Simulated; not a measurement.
All by the program, r2SCAN, independent particles, without spin-orbit coupling, without spin polarisation; meshes and broadenings differ.

Problem. Order these by electronic dielectric constant ε∞ (mean of the axes), highest first.
A. CaO (Fm-3m), 13.9 Å³ an atom
B. TiO2 (P4_2/mnm), 10.4 Å³ an atom
C. SiO2 (P3_221), 12.6 Å³ an atom
D. BaZrO3 (Pm-3m), 14.7 Å³ an atom

Solution. B (7.00), D (4.49), A (3.56), C (2.42).

For reference: TiO2, least direct gap 2.23 eV, ε∞ = 6.62 along the first axis, strongest peak along the first axis at 3.37 eV; SiO2, least direct gap 6.95 eV, ε∞ = 2.41 along the first axis, strongest peak along the first axis at 11.11 eV; CaO, least direct gap 4.58 eV, ε∞ = 3.56 along the first axis, strongest peak along the first axis at 10.24 eV; BaZrO3, least direct gap 3.97 eV, ε∞ = 4.49 along the first axis, strongest peak along the first axis at 6.85 eV.

Measured cost of this study's runs, whether or not they are used above, on shared hosts:

| run | level | formula | atoms | k-mesh | cutoff | dense mesh | hardware | wall time |
| --- | --- | --- | --- | --- | --- | --- | --- | --- |
| SCF and bands | PBE | TiO2 | 6 | 5×5×8 | 420 eV | – | 4 threads of Arm Neoverse V1 | 1.8 s |
| SCF and optical response | r2SCAN | TiO2 | 6 | 5×5×8 | 500 eV | 6×6×8 | 4 threads of Arm Neoverse V1 | 48 s |
| SCF and bands | PBE | SiO2 | 9 | 5×5×4 | 420 eV | – | 4 threads of Intel Xeon Platinum 8488C (Sapphire Rapids) | 4.4 s |
| SCF and optical response | r2SCAN | SiO2 | 9 | 5×5×4 | 500 eV | 6×6×4 | 4 threads of Intel Xeon Platinum 8488C (Sapphire Rapids) | 46 s |
| SCF and bands | PBE | CaO | 2 | 8×8×8 | 420 eV | – | 4 threads of Arm Neoverse V2 | 0.93 s |
| SCF and optical response | r2SCAN | CaO | 2 | 8×8×8 | 500 eV | 10×10×10 | 4 threads of Arm Neoverse V2 | 4.5 s |
| SCF and bands | PBE | BaZrO3 | 5 | 5×5×5 | 420 eV | – | 4 threads of AMD EPYC 9R45 (Zen 5) | 6.5 s |
| SCF and optical response | r2SCAN | BaZrO3 | 5 | 5×5×5 | 500 eV | 6×6×6 | 4 threads of AMD EPYC 9R45 (Zen 5) | 8.3 s |
